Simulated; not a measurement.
# The vacancy V_F in LiNbF6 (R-3) at charge +1

Aim: the structure, spin and electronic states of V_F in LiNbF6 (R-3) with charge +1. The model is a cell of 64 host atoms with 1 F taken out.

Program: an electronic-structure code. Level of theory: plane-wave PAW DFT, PBEsol; relaxation and single points of a defect supercell at fixed charge in a uniform background. Results are calculated unless marked as measured.

### 1. The starting structure

The cell holds 63 atoms: 8 Li, 8 Nb and 47 F. Its edges and angles: a = 11.121 Å, b = 11.121 Å, c = 11.121 Å, α = 60.0°, β = 60.0°, γ = 60.0°. It derives from LiNbF6 (space group R-3). Nearest the centre at fractional (0.379, 0.620, 0.622): Nb57 at 1.90 Å, Li25 at 2.03 Å, F54 at 2.69 Å, F47 at 2.69 Å, F21 at 2.69 Å, F12 at 2.69 Å, F31 at 2.87 Å, F30 at 2.87 Å. The cell carries charge +1.

Structure file:

```xyz
63
Lattice="5.5583 3.2091 9.0824 -5.5583 3.2091 9.0824 0.0000 -6.4182 9.0824" Properties=species:S:1:pos:R:3 pbc="T T T"
Li    0.0000    0.0000    6.8118
Nb    0.0000    0.0000    0.0000
F    -1.4406   -0.8177    7.9843
F     0.0121    1.6565    7.9843
F     1.4285   -0.8388    7.9843
F     1.4406    0.8177    5.6393
F    -0.0121   -1.6565    5.6393
F    -1.4285    0.8388    5.6393
Li    0.0000   -3.2091   11.3530
Nb    0.0000   -3.2091    4.5412
F    -1.4406   -4.0268   12.5255
F     0.0121   -1.5526   12.5255
F     1.4285   -4.0478   12.5255
F     1.4406   -2.3914   10.1805
F    -0.0121   -4.8656   10.1805
F    -1.4285   -2.3703   10.1805
Li   -2.7791    1.6045   11.3530
Nb   -2.7791    1.6045    4.5412
F    -4.2198    0.7868   12.5255
F    -2.7670    3.2610   12.5255
F    -1.3507    0.7658   12.5255
F    -1.3385    2.4223   10.1805
F    -2.7913   -0.0519   10.1805
F    -4.2076    2.4433   10.1805
Li   -2.7791   -1.6045   15.8942
Nb   -2.7791   -1.6045    9.0824
F    -4.2198   -2.4223   17.0667
F    -2.7670    0.0519   17.0667
F    -1.3507   -2.4433   17.0667
F    -2.7913   -3.2610   14.7217
F    -4.2076   -0.7658   14.7217
Li    2.7791    1.6045   11.3530
Nb    2.7791    1.6045    4.5412
F     1.3385    0.7868   12.5255
F     2.7913    3.2610   12.5255
F     4.2076    0.7658   12.5255
F     4.2198    2.4223   10.1805
F     2.7670   -0.0519   10.1805
F     1.3507    2.4433   10.1805
Li    2.7791   -1.6045   15.8942
Nb    2.7791   -1.6045    9.0824
F     1.3385   -2.4223   17.0667
F     2.7913    0.0519   17.0667
F     4.2076   -2.4433   17.0667
F     4.2198   -0.7868   14.7217
F     2.7670   -3.2610   14.7217
F     1.3507   -0.7658   14.7217
Li    0.0000    3.2091   15.8942
Nb    0.0000    3.2091    9.0824
F    -1.4406    2.3914   17.0667
F     0.0121    4.8656   17.0667
F     1.4285    2.3703   17.0667
F     1.4406    4.0268   14.7217
F    -0.0121    1.5526   14.7217
F    -1.4285    4.0478   14.7217
Li    0.0000    0.0000   20.4355
Nb    0.0000    0.0000   13.6236
F    -1.4406   -0.8177   21.6080
F     0.0121    1.6565   21.6080
F     1.4285   -0.8388   21.6080
F     1.4406    0.8177   19.2629
F    -0.0121   -1.6565   19.2629
F    -1.4285    0.8388   19.2629
```

The host's dielectric constants go in as inputs: 2.11 for the electrons alone, 6.37 with the ions, from a response run on this crystal (DFPT, PBEsol) at that run's own cell.

The cell's shortest repeat is 11.1 Å.

### 2. Relaxation, PBEsol

Each atom starts 0.05 Å or so off its site in a random direction. Forces are taken at one point at (¼, ¼, ¼). The cell holds 1 electron fewer than the neutral one, with a uniform background that keeps it neutral on the whole.

Input file qp1.relax/input.yaml:

```yaml
crystal:
  lattice:
    - [2.77914158, 1.60453816, 4.54121163]
    - [-2.77914158, 1.60453816, 4.54121163]
    - [0.0, -3.20907626, 4.54121165]
  atoms:
    - { symbol: Li, position: [0.5, 0.5, 0.5] }
    - { symbol: Nb, position: [0.0, 0.0, 0.0] }
    - { symbol: F, position: [0.2419393, 0.76031231, 0.7559414] }
    - { symbol: F, position: [0.76031231, 0.7559414, 0.2419393] }
    - { symbol: F, position: [0.7559414, 0.2419393, 0.76031231] }
    - { symbol: F, position: [0.7580607, 0.23968769, 0.2440586] }
    - { symbol: F, position: [0.23968769, 0.2440586, 0.7580607] }
    - { symbol: F, position: [0.2440586, 0.7580607, 0.23968769] }
  supercell: [2, 2, 2]
  defects: [{ vacancy: 29 }]
total_charge: 1
basis:
  ecutwfc: 420
  xc_grid: 2
hamiltonian:
  xc: pbesol
kpoints:
  mp_grid: { grid: [1, 1, 1], shift: [0.25, 0.25, 0.25] }
scf:
  occupations: { method: fixed }
  max_iter: 80
output:
  forces: true
  charged_corrections: { epsilon: 2.11, static_epsilon: 6.37 }
relax:
  f_tol: 0.02
  max_steps: 80
  random_displacement: { amplitude: 0.05, seed: 7293 }
checkpoint:
  write: "../qp1.relax.run"
  compress: false
  write_wavefunctions: true
  write_every: 100000
```

The run is started by

```
> dft run input.yaml --threads 4 --pin off --max-ram 7536MiB --backend cpu --events-out ev --progress --plain --runs-dir out
```

Numbers of over 12 decimals in the logs are rounded to 6 here.

Log:

```text
[... repeated set-up lines and file paths are left out, and long positions are rounded to six places ...]
Engine: dft, aarch64-unknown-linux-gnu
Pseudopotentials: kind: paw
Pseudopotential: Li, paw, valence charge 3, recommended cutoff 420 eV (normal), Li.paw
Pseudopotential: Nb, paw, valence charge 13, recommended cutoff 420 eV (normal), Nb.paw
Pseudopotential: F, paw, valence charge 7, recommended cutoff 420 eV (normal), F.paw
Functional definition: PBEsol
  exchange = pbesol_x
  correlation = pbesol_c
Crystal: 63 atoms, lattice volume = 972.017 Å³
Basis set: ecut = 420 eV, 18907 PW (Γ), exchange–correlation on 150×150×150 points (8 copies of the dense FFT grid, shifted against one another)
Bands: 291, of which v1, the nominal top of the filled ones, is band 228 counted from 1 (227 counted from 0)
Symmetry: 1 space group operations
k-points: 1
Non-local potential: Li, projectors of the file, l = 0: 3, l = 1: 2, l = 2: 1
Non-local potential: Nb, projectors of the file, l = 0: 3, l = 1: 2, l = 2: 2, l = 3: 1
Non-local potential: F, projectors of the file, l = 0: 2, l = 1: 2, l = 2: 1
PAW form: soft (Blöchl's): semilocal exchange-correlation on the pseudo side does not see the compensation charge
PAW frozen core: Nb, regenerated for the run's functional, and the local potential with it (the file was generated under x = pbe(κ = 0.804, μ = 0.219515), c = pbe(β = 0.066725))
PAW frozen core: F, regenerated for the run's functional, and the local potential with it (the file was generated under x = pbe(κ = 0.804, μ = 0.219515), c = pbe(β = 0.066725))
PAW one-centre angular grid: Li, 110 points (default); XC on 64 Gauss nodes
PAW one-centre angular grid: Nb, 590 points (default); XC on 64 Gauss nodes
PAW one-centre angular grid: F, 110 points (default); XC on 64 Gauss nodes
Initial density: superposition of atomic densities (neutral atoms scaled as one to the charged cell's electrons: chi_scale 0, normalization atom), corrected by the library's trained network
Initial wavefunctions: pseudopotential atomic-orbital guess
Functional: x = pbesol(κ = 0.804, μ = 0.123457), c = pbesol(β = 0.046)
SCF iter   1: F=—  HF=-75275.576287 eV  |F-HF|=—  |Δ(HF+E_count)|=         —  Δρ=9.06e-3  dr2=1.06e0  ethr=1.77e-3  ⟨swp⟩=5.0  Hψ=1068  notcnv=0  defer=61
preconditioner: auto → Resta (q_TF=auto, 2.405 Å⁻¹)  ε∞=3.5  [insulator: Δε(μ)=3.775 eV  Ē_g=14.720 eV  n_scr=258 (ndim 8)  ℏωp=23.1 eV  f_vac=0.292  ε∞_Penn≈3.5]
SCF iter   2: F=—  HF=-75275.346261 eV  |F-HF|=—  |Δ(HF+E_count)|=   2.30e-1  Δρ=3.74e-3  dr2=1.67e-1  ethr=2.31e-4  ⟨swp⟩=2.0  Hψ=434  notcnv=0  defer=61
SCF iter   3: F=—  HF=-75275.307878 eV  |F-HF|=—  |Δ(HF+E_count)|=   3.84e-2  Δρ=1.28e-3  dr2=5.58e-2  ethr=3.66e-5  ⟨swp⟩=2.0  Hψ=375  notcnv=0  defer=61
SCF iter   4: F=—  HF=-75275.288594 eV  |F-HF|=—  |Δ(HF+E_count)|=   1.93e-2  Δρ=5.55e-4  dr2=1.44e-2  ethr=1.22e-5  ⟨swp⟩=2.0  Hψ=516  notcnv=0  defer=61
SCF iter   5: F=—  HF=-75275.283449 eV  |F-HF|=—  |Δ(HF+E_count)|=   5.14e-3  Δρ=6.22e-4  dr2=3.66e-3  ethr=3.17e-6  ⟨swp⟩=3.0  Hψ=446  notcnv=0  defer=61
SCF iter   6: F=—  HF=-75275.283886 eV  |F-HF|=—  |Δ(HF+E_count)|=   4.37e-4  Δρ=1.68e-4  dr2=3.53e-4  ethr=8.03e-7  ⟨swp⟩=2.0  Hψ=492  notcnv=0  defer=61
SCF iter   7: F=—  HF=-75275.283976 eV  |F-HF|=—  |Δ(HF+E_count)|=   8.94e-5  Δρ=8.68e-5  dr2=6.80e-5  ethr=7.75e-8  ⟨swp⟩=2.0  Hψ=402  notcnv=0  defer=61
SCF iter   8: F=—  HF=-75275.283989 eV  |F-HF|=—  |Δ(HF+E_count)|=   1.33e-5  Δρ=3.15e-5  dr2=1.03e-5  ethr=1.49e-8  ⟨swp⟩=2.0  Hψ=439  notcnv=0  defer=61
SCF iter   9: F=-75275.284000 eV  HF=-75275.283998 eV  |F-HF|=1.31e-6  |Δ(HF+E_count)|=   9.30e-6  Δρ=8.93e-6  dr2=9.67e-7  ethr=2.19e-9  ⟨swp⟩=3.0  Hψ=751  notcnv=0
SCF 1 converged in 9 iterations: F = -75275.284000 eV  dr2 = 9.67e-7
  greatest PAW one-centre occupation: 1.000 electrons in one spin orbital (limit 2), on the Li atom at site 16 (counted from 0), in its partial waves of l = 0
relax step   1: F+E_penalty+E_count = -75275.28399962 eV  Δ(F+E_penalty+E_count) = +0.000e0 eV  max|allowed force component| = 4.845e0 eV/Å  Δτ_max = 0.0000 Å  (9 SCF iters, dr2 threshold 1.00e-5 eV, accepted)
[... the SCF cycles and remarks between the steps are left out from here to the last step ...]
relax step   2: F+E_penalty+E_count = -75276.73882538 eV  Δ(F+E_penalty+E_count) = -1.455e0 eV  max|allowed force component| = 1.836e0 eV/Å  Δτ_max = 0.1588 Å  (7 SCF iters, dr2 threshold 1.00e-4 eV, accepted)
relax step   3: F+E_penalty+E_count = -75277.20764409 eV  Δ(F+E_penalty+E_count) = -4.688e-1 eV  max|allowed force component| = 9.738e-1 eV/Å  Δτ_max = 0.1632 Å  (7 SCF iters, dr2 threshold 1.00e-4 eV, accepted)
relax step   4: F+E_penalty+E_count = -75277.30583099 eV  Δ(F+E_penalty+E_count) = -9.819e-2 eV  max|allowed force component| = 2.704e-1 eV/Å  Δτ_max = 0.0706 Å  (5 SCF iters, dr2 threshold 1.00e-4 eV, accepted)
relax step   5: F+E_penalty+E_count = -75277.32121118 eV  Δ(F+E_penalty+E_count) = -1.538e-2 eV  max|allowed force component| = 2.498e-1 eV/Å  Δτ_max = 0.0678 Å  (7 SCF iters, dr2 threshold 5.64e-6 eV, accepted)
relax step   6: F+E_penalty+E_count = -75277.35918721 eV  Δ(F+E_penalty+E_count) = -3.798e-2 eV  max|allowed force component| = 7.251e-2 eV/Å  Δτ_max = 0.2000 Å  (7 SCF iters, dr2 threshold 4.81e-6 eV, accepted)
relax step   7: F+E_penalty+E_count = -75277.38454486 eV  Δ(F+E_penalty+E_count) = -2.536e-2 eV  max|allowed force component| = 4.032e-1 eV/Å  Δτ_max = 0.1951 Å  (8 SCF iters, dr2 threshold 4.43e-7 eV, accepted)
relax step   8: F+E_penalty+E_count = -75277.42641349 eV  Δ(F+E_penalty+E_count) = -4.187e-2 eV  max|allowed force component| = 6.422e-2 eV/Å  Δτ_max = 0.1345 Å  (7 SCF iters, dr2 threshold 1.37e-5 eV, accepted)
relax step   9: F+E_penalty+E_count = -75277.43089384 eV  Δ(F+E_penalty+E_count) = -4.480e-3 eV  max|allowed force component| = 2.619e-2 eV/Å  Δτ_max = 0.0661 Å  (8 SCF iters, accepted)
relax step  10: F+E_penalty+E_count = -75277.43273133 eV  Δ(F+E_penalty+E_count) = -1.837e-3 eV  max|allowed force component| = 8.596e-2 eV/Å  Δτ_max = 0.0914 Å  (8 SCF iters, accepted)
relax step  11: F+E_penalty+E_count = -75277.43403075 eV  Δ(F+E_penalty+E_count) = -1.299e-3 eV  max|allowed force component| = 5.412e-2 eV/Å  Δτ_max = 0.0276 Å  (5 SCF iters, dr2 threshold 1.23e-6 eV, accepted)
relax step  12: F+E_penalty+E_count = -75277.43765572 eV  Δ(F+E_penalty+E_count) = -3.625e-3 eV  max|allowed force component| = 5.096e-2 eV/Å  Δτ_max = 0.1123 Å  (7 SCF iters, dr2 threshold 1.16e-6 eV, accepted)
relax step  13: F+E_penalty+E_count = -75277.43767637 eV  Δ(F+E_penalty+E_count) = -2.065e-5 eV  max|allowed force component| = 2.672e-1 eV/Å  Δτ_max = 0.1954 Å  (7 SCF iters, dr2 threshold 1.03e-6 eV, accepted)
relax step  14: F+E_penalty+E_count = -75277.44196365 eV  Δ(F+E_penalty+E_count) = -4.287e-3 eV  max|allowed force component| = 6.932e-2 eV/Å  Δτ_max = 0.0517 Å  (5 SCF iters, dr2 threshold 6.33e-5 eV, accepted)
relax step  15: F+E_penalty+E_count = -75277.44428299 eV  Δ(F+E_penalty+E_count) = -2.319e-3 eV  max|allowed force component| = 7.337e-3 eV/Å  Δτ_max = 0.0540 Å  (8 SCF iters, accepted)
relax step  16: F+E_penalty+E_count = -75277.44568504 eV  Δ(F+E_penalty+E_count) = -1.402e-3 eV  max|allowed force component| = 4.156e-2 eV/Å  Δτ_max = 0.1012 Å  (9 SCF iters, accepted)
relax step  17: F+E_penalty+E_count = -75277.44603320 eV  Δ(F+E_penalty+E_count) = -3.482e-4 eV  max|allowed force component| = 2.679e-2 eV/Å  Δτ_max = 0.0398 Å  (7 SCF iters, accepted)
SCF iter   1: F=—  HF=-75277.444550 eV  |F-HF|=—  |Δ(HF+E_count)|=         —  Δρ=4.12e-4  dr2=5.84e-4  ethr=1.01e-6  ⟨swp⟩=5.0  Hψ=744  notcnv=0  defer=61
SCF iter   2: F=—  HF=-75277.444531 eV  |F-HF|=—  |Δ(HF+E_count)|=   1.93e-5  Δρ=2.06e-4  dr2=1.24e-4  ethr=1.28e-7  ⟨swp⟩=2.0  Hψ=410  notcnv=0  defer=61
SCF iter   3: F=—  HF=-75277.444547 eV  |F-HF|=—  |Δ(HF+E_count)|=   1.68e-5  Δρ=9.06e-5  dr2=5.01e-5  ethr=2.73e-8  ⟨swp⟩=2.0  Hψ=444  notcnv=0  defer=58
SCF iter   4: F=—  HF=-75277.446284 eV  |F-HF|=—  |Δ(HF+E_count)|=   1.74e-3  Δρ=1.51e-5  dr2=2.13e-6  ethr=1.10e-8  ⟨swp⟩=2.0  Hψ=451  notcnv=0  defer=58
SCF iter   5: F=—  HF=-75277.446285 eV  |F-HF|=—  |Δ(HF+E_count)|=   6.71e-7  Δρ=5.54e-6  dr2=2.18e-7  ethr=4.67e-10  ⟨swp⟩=2.0  Hψ=447  notcnv=0  defer=58
SCF iter   6: F=-75277.446285 eV  HF=-75277.446285 eV  |F-HF|=3.66e-8  |Δ(HF+E_count)|=   9.00e-8  Δρ=3.62e-6  dr2=9.63e-8  ethr=2.19e-11  ⟨swp⟩=4.0  Hψ=892  notcnv=0
SCF 18 converged in 6 iterations: F = -75277.446285 eV  dr2 = 9.63e-8
relax step  18: F+E_penalty+E_count = -75277.44628488 eV  Δ(F+E_penalty+E_count) = -2.517e-4 eV  max|allowed force component| = 7.089e-3 eV/Å  Δτ_max = 0.0130 Å  (6 SCF iters, accepted)
NSCF: frozen V_eff on 1 k-points
the band table was solved once a step of the walk had ended and its energy, with any forces and stress, was formed, with the checks that follow a solve (1192 applications of the Hamiltonian). They found nothing against the state; [...]
SCF converged after 6 iterations
Free energy (F): -75277.446285 eV
Harris-Foulkes:  -75277.446285 eV  (|F-HF|=3.66e-8)
Internal energy: -75277.446285 eV  (E = F + TS)
E sigma→0 (E₀):  -75277.446285 eV
Fermi energy:    -0.962783 eV
--- Per-component energies (eV) ---
  E_band       = -5737.988056
  E_kinetic    = 12961.856723
  E_local      = -48457.210830  (includes V_loc(G=0)·N_el)
  E_nonlocal   = 4113.729582
  E_hartree    = 18103.312701
  E_xc         = -5146.658620
  E_vxc        = -6534.332462  (∫ρ·V_xc dr)
  E_paw        = -33377.501200  (= ΣΔE_a)
  E_vpaw       = -4028.747416  (= ΣTr[D̂ρ^β])
  E_aug_tail   = 0.096018  (compensation charges beyond the density's cutoff)
  E_ewald      = -23478.575134
  E_core_change = 3.504475  (= ΣΔE_core)
  E_smearing   = -0.000000  (= −TS)
  E_closure    = -0.000000  (closes the sum)
  E_deformation_potential = 9.582379  (in the stress; not in F)
  Σ components = -75277.446285   (vs F -75277.446285, Δ=0.00e0)
--- Forces (eV/Å), atoms counted from 1 ---
  atom   1  Li    -0.00005207     0.00032179     0.00011217
  atom   2  Nb     0.00457748    -0.00065409    -0.00035203
  [... 9 atoms left out ...]
  atom  12  F     -0.00052943    -0.00264867    -0.00205240
  [... 8 atoms left out ...]
  atom  21  F      0.00343443     0.00016613    -0.00031611
  [... 3 atoms left out ...]
  atom  25  Li    -0.00175263     0.00148735    -0.00238327
  [... 2 atoms left out ...]
  atom  28  F      0.00073364    -0.00123341    -0.00196304
  atom  29  F      0.00141028    -0.00174097     0.00307026
  atom  30  F     -0.00039115     0.00010355    -0.00047963
  atom  31  F      0.00150582    -0.00140733     0.00228963
  [... 15 atoms left out ...]
  atom  47  F     -0.00101320     0.00108257    -0.00231392
  [... 6 atoms left out ...]
  atom  54  F     -0.00113898     0.00248396     0.00170111
  [... 2 atoms left out ...]
  atom  57  Nb     0.00264371    -0.00000098     0.00053572
  [... 6 atoms left out ...]
  max |Σ_I F_I| component: 6.71e-5 eV/Å
--- Charged-cell corrections in eV (Makov–Payne, q = +1.000 e, ε = 6.370) ---
  F (periodic)     = -75277.446285  (uncorrected; the corrections below are reported, never added to it)
  E_corr1          = +0.329557  (monopole, q²α_M/2εL)
  F Makov-Payne    = -75277.116728  (F + E_corr1; no measured alignment; for a localised charge, not one spread in a band: unchecked)
  no potential alignment in this run, which stands beside a crystal: run the host's input off dft write-host-input, and read the two finished runs by dft place-levels (neither reads a slab, a wire or a sheet, whose cell leaves a vacuum)
--- Band table (eV) ---
  k-point 0: bands = ["-55.6795", "-54.7236", "-54.5155", "-54.4737", [... 283 left out ...] "11.9286", "11.9834", "12.3110", "12.3674"]
--- Relaxed structure (18 steps of the walk, 18 accepted, 0 SCFs on fresh bases) ---
  F+E_penalty+E_count = -75277.44628488 eV   max|allowed force component| = 7.089e-3 eV/Å
  atoms:
    - { symbol: Li, position: [0.250042, 0.249837, 0.248652] }
    - { symbol: Nb, position: [-0.004326, 0.004483, -0.001369] }
    [... 9 atoms left out ...]
    - { symbol: F, position: [0.408697, 0.352568, 0.606066] }
    [... 8 atoms left out ...]
    - { symbol: F, position: [0.354043, 0.637232, 0.505115] }
    [... 3 atoms left out ...]
    - { symbol: Li, position: [0.231142, 0.770262, 0.758061] }
    [... 2 atoms left out ...]
    - { symbol: F, position: [0.386260, 0.861428, 0.612845] }
    - { symbol: F, position: [0.367010, 0.632697, 0.889319] }
    - { symbol: F, position: [0.129264, 0.622889, 0.868989] }
    - { symbol: F, position: [0.120666, 0.879212, 0.609348] }
    [... 15 atoms left out ...]
    - { symbol: F, position: [0.616071, 0.381840, 0.626109] }
    [... 6 atoms left out ...]
    - { symbol: F, position: [0.635530, 0.602348, 0.378943] }
    [... 2 atoms left out ...]
    - { symbol: Nb, position: [0.522210, 0.477471, 0.489850] }
    [... 6 atoms left out ...]
```

It took 3.8 min on 4 threads of Arm Neoverse V1, shared host; peak memory 1.8 GiB; 15 min of CPU time.

Relaxation path:

| step | energy less that of the first step (eV) | largest force component (eV/Å) |
| --- | --- | --- |
| 1 | 0.0000 | 4.8447 |
| 2 | -1.4548 | 1.8361 |
| 3 | -1.9236 | 0.9738 |
| 4 | -2.0218 | 0.2704 |
| 5 | -2.0372 | 0.2498 |
| 6 | -2.0752 | 0.0725 |
| 7 | -2.1005 | 0.4032 |
| 8 | -2.1424 | 0.0642 |
| 9 | -2.1469 | 0.0262 |
| 10 | -2.1487 | 0.0860 |
| 11 | -2.1500 | 0.0541 |
| 12 | -2.1537 | 0.0510 |
| 13 | -2.1537 | 0.2672 |
| 14 | -2.1580 | 0.0693 |
| 15 | -2.1603 | 0.0073 |
| 16 | -2.1617 | 0.0416 |
| 17 | -2.1620 | 0.0268 |
| 18 | -2.1623 | 0.0071 |

The atoms that moved most (Å, from the sites as typed, ahead of the random displacement, the mean shift of all atoms taken out):

| atom | dx | dy | dz | length |
| --- | --- | --- | --- | --- |
| F21 | -0.223 | -0.827 | 1.071 | 1.371 |
| F34 | -0.310 | 0.306 | -0.297 | 0.527 |
| F12 | 0.300 | 0.105 | -0.102 | 0.334 |
| F27 | -0.248 | 0.184 | -0.087 | 0.321 |
| F36 | -0.267 | -0.075 | 0.123 | 0.303 |
| F44 | -0.215 | -0.121 | 0.152 | 0.289 |
| Nb57 | 0.249 | 0.064 | -0.090 | 0.273 |
| F37 | 0.182 | -0.176 | 0.092 | 0.269 |

The largest force component ends at 0.0071 eV/Å, within the tolerance of 0.02 eV/Å. The energy fell by 2.16 eV, counted from the randomly displaced start.

Neighbours of the ideal centre at the end:

| atom | distance (Å) |
| --- | --- |
| F21 | 1.364 |
| Nb57 | 2.160 |
| Li25 | 2.254 |
| F47 | 2.641 |
| F28 | 2.677 |
| F30 | 2.761 |
| F54 | 2.781 |
| F31 | 2.881 |
| F12 | 2.909 |

(Continued in part 2 of 2.)

[Logs are printed without paths, hosts, clocks, repeated set-up lines and the standing remarks that a program may print on its own settings, such as how far it seeks lower states.]

[Hosts, paths, dates, database ids (printed as entryN), source tags and the programs' standing remarks are cut or masked in the printed files.]

[A defect's name tells the site on which it was built; relaxed atoms can leave that site.]

[For some hosts the program warned that the k-mesh of the response run may be too coarse for force constants and the static dielectric constant; such warnings are not shown here.]
